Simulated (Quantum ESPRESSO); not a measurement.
# The states of the two spins in YbPd

Where do the states of the two spins of YbPd lie?

Main program and level: Quantum ESPRESSO 7.5; PBE; plane waves with SSSP 1.3 efficiency PBE potentials, no spin-orbit coupling.

**1. Starting point**

Symmetry: Pm-3m, No. 221, cubic system. The conventional cell has a = 3.447 Å, b = 3.447 Å, c = 3.447 Å, α = 90.00°, β = 90.00°, γ = 90.00°. Yb has 8 Pd at 2.99 Å nearest. Nearest to Pd lie 8 Yb at 2.99 Å. Farther neighbours are not listed.

The cell comes from the Crystallography Open Database.

**2. Ground-state run**

This state came out lowest in a comparison of starts that is told elsewhere.

Input file pw.in:

```
&CONTROL
  calculation = 'scf'
  prefix = 'pwscf'
  outdir = './tmp'
  pseudo_dir = './pseudo'
  disk_io = 'low'
/
&SYSTEM
  ibrav = 0
  celldm(1) = 8
  nat = 2
  ntyp = 2
  ecutwfc = 60
  ecutrho = 400
  nbnd = 33
  occupations = 'smearing'
  smearing = 'fd'
  degauss = 0.00734986
  nspin = 2
  starting_magnetization(1) = 0.0417
  starting_magnetization(2) = 0
/
&ELECTRONS
  conv_thr = 4d-09
  electron_maxstep = 150
  mixing_beta = 0.3
/
ATOMIC_SPECIES
Yb    173.0540 Yb.paw.z_24.atompaw.wentzcovitch.v1.2.upf
Pd    106.4200 Pd_ONCV_PBE-1.0.oncvpsp.upf
CELL_PARAMETERS alat
   0.8142357439481    0.0000000000000    0.0000000000000
   0.0000000000000    0.8142357439481    0.0000000000000
   0.0000000000000    0.0000000000000    0.8142357439481
ATOMIC_POSITIONS crystal
Yb      0.5000000000    0.5000000000    0.5000000000
Pd      0.0000000000    0.0000000000    0.0000000000
K_POINTS automatic
8 8 8 0 0 0
```

The run is started by

```
> OMP_NUM_THREADS=1 mpirun -n 4 pw.x -nk 4 -in pw.in > pw.out
```

What it wrote:

```text
Program PWSCF v.7.5 starts

     file Yb.paw.z_24.atompaw.wentzcovitch.v1.2.upf: wavefunction(s)  6S 0P 5D 0D 4F 0F renormalized
     Message from routine setup:
     using ibrav=0 with symmetry is DISCOURAGED, use correct ibrav instead

     K-points division:     npool     =       4
     Subspace diagonalization in iterative solution of the eigenvalue problem:

     bravais-lattice index     =            0
     lattice parameter (alat)  =       8.0000  a.u.
     unit-cell volume          =     276.3888 (a.u.)^3
     number of atoms/cell      =            2
     number of atomic types    =            2
     number of electrons       =        42.00
     number of Kohn-Sham states=           33
     kinetic-energy cutoff     =      60.0000  Ry
     charge density cutoff     =     400.0000  Ry
     scf convergence threshold =      4.0E-09
     mixing beta               =       0.3000
     number of iterations used =            8  plain     mixing
     Exchange-correlation= PBE
                           (   1   4   3   4   0   0   0)

     celldm(1)=   8.000000  celldm(2)=   0.000000  celldm(3)=   0.000000
     celldm(4)=   0.000000  celldm(5)=   0.000000  celldm(6)=   0.000000

     crystal axes: (cart. coord. in units of alat)
               a(1) = (   0.814236   0.000000   0.000000 )
               a(2) = (   0.000000   0.814236   0.000000 )
               a(3) = (   0.000000   0.000000   0.814236 )

     reciprocal axes: (cart. coord. in units 2 pi/alat)
               b(1) = (  1.228146  0.000000  0.000000 )
               b(2) = (  0.000000  1.228146  0.000000 )
               b(3) = (  0.000000  0.000000  1.228146 )

     PseudoPot. # 1 for Yb read from file:
     Yb.paw.z_24.atompaw.wentzcovitch.v1.2.upf
     Pseudo is Projector augmented-wave + core cor, Zval = 24.0

     PseudoPot. # 2 for Pd read from file:
     Pd_ONCV_PBE-1.0.oncvpsp.upf
     Pseudo is Norm-conserving, Zval = 18.0

     atomic species   valence    mass     pseudopotential
     Yb               24.00   173.05400     Yb( 1.00)
     Pd               18.00   106.42000     Pd( 1.00)

     Starting magnetic structure
     atomic species   magnetization
     Yb              0.042
     Pd              0.000

     48 Sym. Ops., with inversion, found

   Cartesian axes

     site n.     atom                  positions (alat units)
         1        Yb     tau(   1) = (   0.4071179   0.4071179   0.4071179  )
         2        Pd     tau(   2) = (   0.0000000   0.0000000   0.0000000  )

     number of k points=    35  Fermi-Dirac smearing, width (Ry)=  0.0073
                       cart. coord. in units 2pi/alat
        k(    1) = (   0.0000000   0.0000000   0.0000000), wk =   0.0019531
        k(    2) = (   0.0000000   0.0000000   0.1535182), wk =   0.0117188
        k(    3) = (   0.0000000   0.0000000   0.3070364), wk =   0.0117188
        k(    4) = (   0.0000000   0.0000000   0.4605546), wk =   0.0117188
        k(    5) = (   0.0000000   0.0000000  -0.6140728), wk =   0.0058594
        [... 30 further k-points ...]

     Dense  grid:    37385 G-vectors     FFT dimensions: (  45,  45,  45)

     Smooth grid:    17269 G-vectors     FFT dimensions: (  36,  36,  36)

     Generating pointlists ...
     new r_m :   0.2909 (alat units)  2.3270 (a.u.) for type    1
     new r_m :   0.2909 (alat units)  2.3270 (a.u.) for type    2

     Initial potential from superposition of free atoms

     starting charge      41.9956, renormalised to      42.0000
     Starting wfcs are   42 randomized atomic wfcs
     Checking if some PAW data can be deallocated...

     Self-consistent Calculation

     iteration #  1     ecut=    60.00 Ry     beta= 0.30
     Davidson diagonalization with overlap
     ethr =  1.00E-02,  avg # of iterations =  6.4

     Threshold (ethr) on eigenvalues was too large:
     Diagonalizing with lowered threshold

     Davidson diagonalization with overlap
     ethr =  9.35E-04,  avg # of iterations =  1.0

     total energy              =   -1264.26097064 Ry
     estimated scf accuracy    <       0.38913067 Ry

     total magnetization       =     0.05 Bohr mag/cell
     absolute magnetization    =     0.06 Bohr mag/cell

     iteration #  2     ecut=    60.00 Ry     beta= 0.30
     Davidson diagonalization with overlap
     ethr =  9.27E-04,  avg # of iterations =  2.2

     total energy              =   -1263.98263191 Ry
     estimated scf accuracy    <       3.58060067 Ry

     total magnetization       =     2.27 Bohr mag/cell
     absolute magnetization    =     2.27 Bohr mag/cell

     [... further iterations left out ...]

     iteration # 15     ecut=    60.00 Ry     beta= 0.30
     Davidson diagonalization with overlap
     ethr =  5.49E-10,  avg # of iterations =  2.0

     total energy              =   -1264.43027078 Ry
     estimated scf accuracy    <       0.00000027 Ry

     total magnetization       =     0.20 Bohr mag/cell
     absolute magnetization    =     0.21 Bohr mag/cell

     iteration # 16     ecut=    60.00 Ry     beta= 0.30
     Davidson diagonalization with overlap
     ethr =  5.49E-10,  avg # of iterations =  1.5

     Magnetic moment per site  (integrated on atomic sphere of radius R)
     atom   1 (R=0.291)  charge= 21.9797  magn=  0.2085
     atom   2 (R=0.291)  charge= 17.0629  magn=  0.0023

     End of self-consistent calculation

     [... lines left out ...]
     the Fermi energy is    17.3898 ev

!    total energy              =   -1264.43027097 Ry
     estimated scf accuracy    <          1.7E-09 Ry
     smearing contrib. (-TS)   =      -0.01119275 Ry
     internal energy E=F+TS    =   -1264.41907822 Ry

     The total energy is F=E-TS. E is the sum of the following terms:
     one-electron contribution =    -418.99540804 Ry
     hartree contribution      =     202.75577262 Ry
     xc contribution           =     -63.22265915 Ry
     ewald contribution        =    -498.38766502 Ry
     one-center paw contrib.   =    -486.56911863 Ry

     total magnetization       =     0.21 Bohr mag/cell
     absolute magnetization    =     0.22 Bohr mag/cell

     convergence has been achieved in  16 iterations

=------------------------------------------------------------------------------=
   JOB DONE.
=------------------------------------------------------------------------------=
```

It took 44 s on 4 MPI ranks of Arm Neoverse V2, shared host; peak memory 0.7 GiB.

Spin moment in the atom's sphere by atom:

| atom | spin moment in the atom's sphere (μB) |
| --- | --- |
| Yb1 | 0.208 |
| Pd2 | 0.002 |

Numbers from this step:

```
smearing term TS       : 0.1523 eV
magnetization          : 0.208 μB
absolute magnetization : 0.215 μB
final state            : ferromagnetic
```

**3. Post-processing**

Input file projwfc.in:

```
&PROJWFC
  prefix = 'pwscf'
  outdir = './tmp'
  filpdos = 'pdos'
  ngauss = 0
  degauss = 0.01
  DeltaE = 0.05
  Emin = 8.39
  Emax = 22.39
/
```

The run is started by

```
> OMP_NUM_THREADS=1 mpirun -n 4 projwfc.x -nk 4 -in projwfc.in > projwfc.out
```

What it wrote:

```text
[banner, memory and clock lines left out]
Program PROJWFC v.7.5 starts

     [... lines left out ...]
     file Yb.paw.z_24.atompaw.wentzcovitch.v1.2.upf: wavefunction(s)  6S 0P 5D 0D 4F 0F renormalized

     IMPORTANT: XC functional enforced from input :
     Exchange-correlation= PBE
                           (   1   4   3   4   0   0   0)
     Any further DFT definition will be discarded
     Please, verify this is what you really want

     G-vector sticks info

     Gaussian broadening (read from input): ngauss,degauss=   0    0.010000

     Calling projwave ....

  Problem Sizes
  natomwfc =           42
  nbnd     =           33
  nkstot   =           70
  npwx     =         2216
  nkb      =           50

     Atomic states used for projection
     (read from pseudopotential files):

     state #   1: atom   1 (Yb ), wfc  1 (l=0 m= 1)
     state #   2: atom   1 (Yb ), wfc  2 (l=0 m= 1)
     state #   3: atom   1 (Yb ), wfc  3 (l=1 m= 1)
     state #   4: atom   1 (Yb ), wfc  3 (l=1 m= 2)
     state #   5: atom   1 (Yb ), wfc  3 (l=1 m= 3)
     state #   6: atom   1 (Yb ), wfc  4 (l=1 m= 1)
     state #   7: atom   1 (Yb ), wfc  4 (l=1 m= 2)
     state #   8: atom   1 (Yb ), wfc  4 (l=1 m= 3)
     state #   9: atom   1 (Yb ), wfc  5 (l=2 m= 1)
     state #  10: atom   1 (Yb ), wfc  5 (l=2 m= 2)
     state #  11: atom   1 (Yb ), wfc  5 (l=2 m= 3)
     state #  12: atom   1 (Yb ), wfc  5 (l=2 m= 4)
     state #  13: atom   1 (Yb ), wfc  5 (l=2 m= 5)
     state #  14: atom   1 (Yb ), wfc  6 (l=2 m= 1)
     state #  15: atom   1 (Yb ), wfc  6 (l=2 m= 2)
     state #  16: atom   1 (Yb ), wfc  6 (l=2 m= 3)
     state #  17: atom   1 (Yb ), wfc  6 (l=2 m= 4)
     state #  18: atom   1 (Yb ), wfc  6 (l=2 m= 5)
     state #  19: atom   1 (Yb ), wfc  7 (l=3 m= 1)
     state #  20: atom   1 (Yb ), wfc  7 (l=3 m= 2)
     state #  21: atom   1 (Yb ), wfc  7 (l=3 m= 3)
     state #  22: atom   1 (Yb ), wfc  7 (l=3 m= 4)
     state #  23: atom   1 (Yb ), wfc  7 (l=3 m= 5)
     state #  24: atom   1 (Yb ), wfc  7 (l=3 m= 6)
     state #  25: atom   1 (Yb ), wfc  7 (l=3 m= 7)
     state #  26: atom   1 (Yb ), wfc  8 (l=3 m= 1)
     state #  27: atom   1 (Yb ), wfc  8 (l=3 m= 2)
     state #  28: atom   1 (Yb ), wfc  8 (l=3 m= 3)
     state #  29: atom   1 (Yb ), wfc  8 (l=3 m= 4)
     state #  30: atom   1 (Yb ), wfc  8 (l=3 m= 5)
     state #  31: atom   1 (Yb ), wfc  8 (l=3 m= 6)
     state #  32: atom   1 (Yb ), wfc  8 (l=3 m= 7)
     state #  33: atom   2 (Pd ), wfc  1 (l=0 m= 1)
     state #  34: atom   2 (Pd ), wfc  2 (l=1 m= 1)
     state #  35: atom   2 (Pd ), wfc  2 (l=1 m= 2)
     state #  36: atom   2 (Pd ), wfc  2 (l=1 m= 3)
     state #  37: atom   2 (Pd ), wfc  3 (l=0 m= 1)
     state #  38: atom   2 (Pd ), wfc  4 (l=2 m= 1)
     state #  39: atom   2 (Pd ), wfc  4 (l=2 m= 2)
     state #  40: atom   2 (Pd ), wfc  4 (l=2 m= 3)
     state #  41: atom   2 (Pd ), wfc  4 (l=2 m= 4)
     state #  42: atom   2 (Pd ), wfc  4 (l=2 m= 5)

 [... projections of the bands left out ...]

Lowdin Charges:

     Atom #   1: total charge =  24.6248, s =  2.6044, p =  5.9274, d =  2.2376, f = 13.8553
                 spin up      =  12.4145, s =  1.3021,
                 spin up      =  12.4145, p =  2.9639, pz=  0.9880, px=  0.9880, py=  0.9880,
                 spin up      =  12.4145, d =  1.1201, dz2=  0.1887, dxz=  0.2476, dyz=  0.2476, dx2-y2=  0.1887, dxy=  0.2476,
                 spin up      =  12.4145, f =  7.0284, fz3=  1.0190, fxz2=  0.9968, fyz2=  0.9968, fzx2-zy2=  0.9836, fxyz=  1.0208, fx3-3xy2=  1.0057, f3yx2-y3=  1.0057,
                 spin down    =  12.2103, s =  1.3024,
                 spin down    =  12.2103, p =  2.9635, pz=  0.9878, px=  0.9878, py=  0.9878,
                 spin down    =  12.2103, d =  1.1175, dz2=  0.1885, dxz=  0.2469, dyz=  0.2469, dx2-y2=  0.1885, dxy=  0.2469,
                 spin down    =  12.2103, f =  6.8269, fz3=  0.9943, fxz2=  0.9679, fyz2=  0.9679, fzx2-zy2=  0.9521, fxyz=  0.9879, fx3-3xy2=  0.9785, f3yx2-y3=  0.9785,
                 polarization =   0.2042, s = -0.0003, p =  0.0005, d =  0.0026, f =  0.2014
     Atom #   2: total charge =  17.2573, s =  2.6590, p =  5.7679, d =  8.8304, f =  0.0000
                 spin up      =   8.6312, s =  1.3300,
                 spin up      =   8.6312, p =  2.8839, pz=  0.9613, px=  0.9613, py=  0.9613,
                 spin up      =   8.6312, d =  4.4173, dz2=  0.8725, dxz=  0.8908, dyz=  0.8908, dx2-y2=  0.8725, dxy=  0.8908,
                 spin up      =   8.6312, f =  0.0000, fz3=  0.0000, fxz2=  0.0000, fyz2=  0.0000, fzx2-zy2=  0.0000, fxyz=  0.0000, fx3-3xy2=  0.0000, f3yx2-y3=  0.0000,
                 spin down    =   8.6261, s =  1.3290,
                 spin down    =   8.6261, p =  2.8839, pz=  0.9613, px=  0.9613, py=  0.9613,
                 spin down    =   8.6261, d =  4.4131, dz2=  0.8716, dxz=  0.8900, dyz=  0.8900, dx2-y2=  0.8716, dxy=  0.8900,
                 spin down    =   8.6261, f =  0.0000, fz3=  0.0000, fxz2=  0.0000, fyz2=  0.0000, fzx2-zy2=  0.0000, fxyz=  0.0000, fx3-3xy2=  0.0000, f3yx2-y3=  0.0000,
                 polarization =   0.0051, s =  0.0009, p =  0.0000, d =  0.0041, f =  0.0000
     Spilling Parameter:   0.0028
```

Run time: 2.4 s. Hardware: 4 MPI ranks; peak memory 0.26 GiB; 9.7 s of CPU time.

The density of states has structure finer than the step of the table below, so its rows give means over 0.5 eV, whole bins alone (the curve runs from -9.00 to 5.05 eV). Peaks (eV: height): up -3.00: 4.48, -0.50: 24; down -3.00: 4.46, -0.35: 24.2; Yb1 f up -0.50: 22.4; Yb1 f down -0.35: 22.5; Pd2 d up -3.55: 2.05, -3.00: 3.76, -0.40: 0.496.

Gaussian broadening of 0.136 eV on the SCF mesh. Table of density of states by energy, zero at the Fermi level; means over each step; values in states/eV/cell:

| energy (eV) | up | down | Yb1 f up | Yb1 f down | Pd2 d up | Pd2 d down |
| --- | --- | --- | --- | --- | --- | --- |
| -7.0 | 0 | 0 | 0 | 0 | 0 | 0 |
| -6.5 | 0.00288 | 0.00285 | 0 | 0 | 0 | 0 |
| -6.0 | 0.0458 | 0.0455 | 0 | 0 | 8.0e-5 | 8.0e-5 |
| -5.5 | 0.0646 | 0.0647 | 0 | 0 | 4.6e-4 | 4.6e-4 |
| -5.0 | 0.165 | 0.164 | 8.0e-5 | 8.0e-5 | 0.00557 | 0.00553 |
| -4.5 | 0.142 | 0.141 | 2.8e-4 | 2.6e-4 | 0.0210 | 0.0207 |
| -4.0 | 1.21 | 1.20 | 0.00652 | 0.00606 | 0.661 | 0.654 |
| -3.5 | 2.27 | 2.27 | 0.0277 | 0.0257 | 1.70 | 1.70 |
| -3.0 | 3.66 | 3.64 | 0.0437 | 0.0391 | 3.05 | 3.03 |
| -2.5 | 2.56 | 2.58 | 0.0784 | 0.0706 | 2.16 | 2.18 |
| -2.0 | 0.951 | 0.959 | 0.0294 | 0.0253 | 0.636 | 0.647 |
| -1.5 | 0.350 | 0.345 | 0.0305 | 0.0230 | 0.112 | 0.114 |
| -1.0 | 0.893 | 0.496 | 0.546 | 0.169 | 0.113 | 0.110 |
| -0.5 | 13.6 | 11.4 | 12.4 | 10.4 | 0.324 | 0.239 |
| 0.0 | 0.523 | 3.12 | 0.238 | 2.63 | 0.0570 | 0.130 |
| 0.5 | 0.527 | 0.508 | 0.0295 | 0.0397 | 0.0702 | 0.0650 |
| 1.0 | 0.753 | 0.762 | 0.0204 | 0.0275 | 0.114 | 0.115 |
| 1.5 | 0.294 | 0.302 | 0.00541 | 0.00702 | 0.0251 | 0.0263 |
| 2.0 | 1.02 | 1.01 | 0.00611 | 0.00736 | 0.102 | 0.101 |
| 2.5 | 0.983 | 1.00 | 0.00187 | 0.00225 | 0.104 | 0.105 |
| 3.0 | 0.549 | 0.527 | 0.00210 | 0.00233 | 0.0308 | 0.0298 |
| 3.5 | 0.823 | 0.831 | 0.00275 | 0.00318 | 0.0496 | 0.0503 |
| 4.0 | 0.631 | 0.630 | 0.00234 | 0.00264 | 0.0233 | 0.0230 |
| 4.5 | 0.978 | 0.986 | 0.00330 | 0.00366 | 0.0590 | 0.0592 |

**4. Results**

| Property | Result |
| --- | --- |
| state | ferromagnetic |
| largest moment in a sphere | 0.209 μB |

What this shows: The most distinct maxima of the density of states (up) lie at -3.00 and -0.50 eV, the highest at -0.500 eV. These are Kohn–Sham states without spin–orbit coupling, on the mesh of the self-consistent run. Open 4f shells have many stationary orbital fillings, so the state need not be the lowest, and spin-only moments miss the orbital part. Without a U the 4f states are treated as itinerant, which they seldom are. Energies are free energies at an electronic temperature of 1160 K, which lowers moments and differences where the moments are itinerant.

[Logs and program files are shortened in this print: banners, set-up blocks, solver, clock and traceback lines can be left out without a mark of their own.]

[Logs are printed without paths, hosts, clocks, repeated set-up lines and the standing remarks that a program may print on its own settings, such as how far it seeks lower states.]

[Hosts, paths, dates, database ids (printed as entryN), source tags and the programs' standing remarks are cut or masked in the printed files.]

[Where a cell is said to come from a database of computed structures, the database is the Materials Project.]
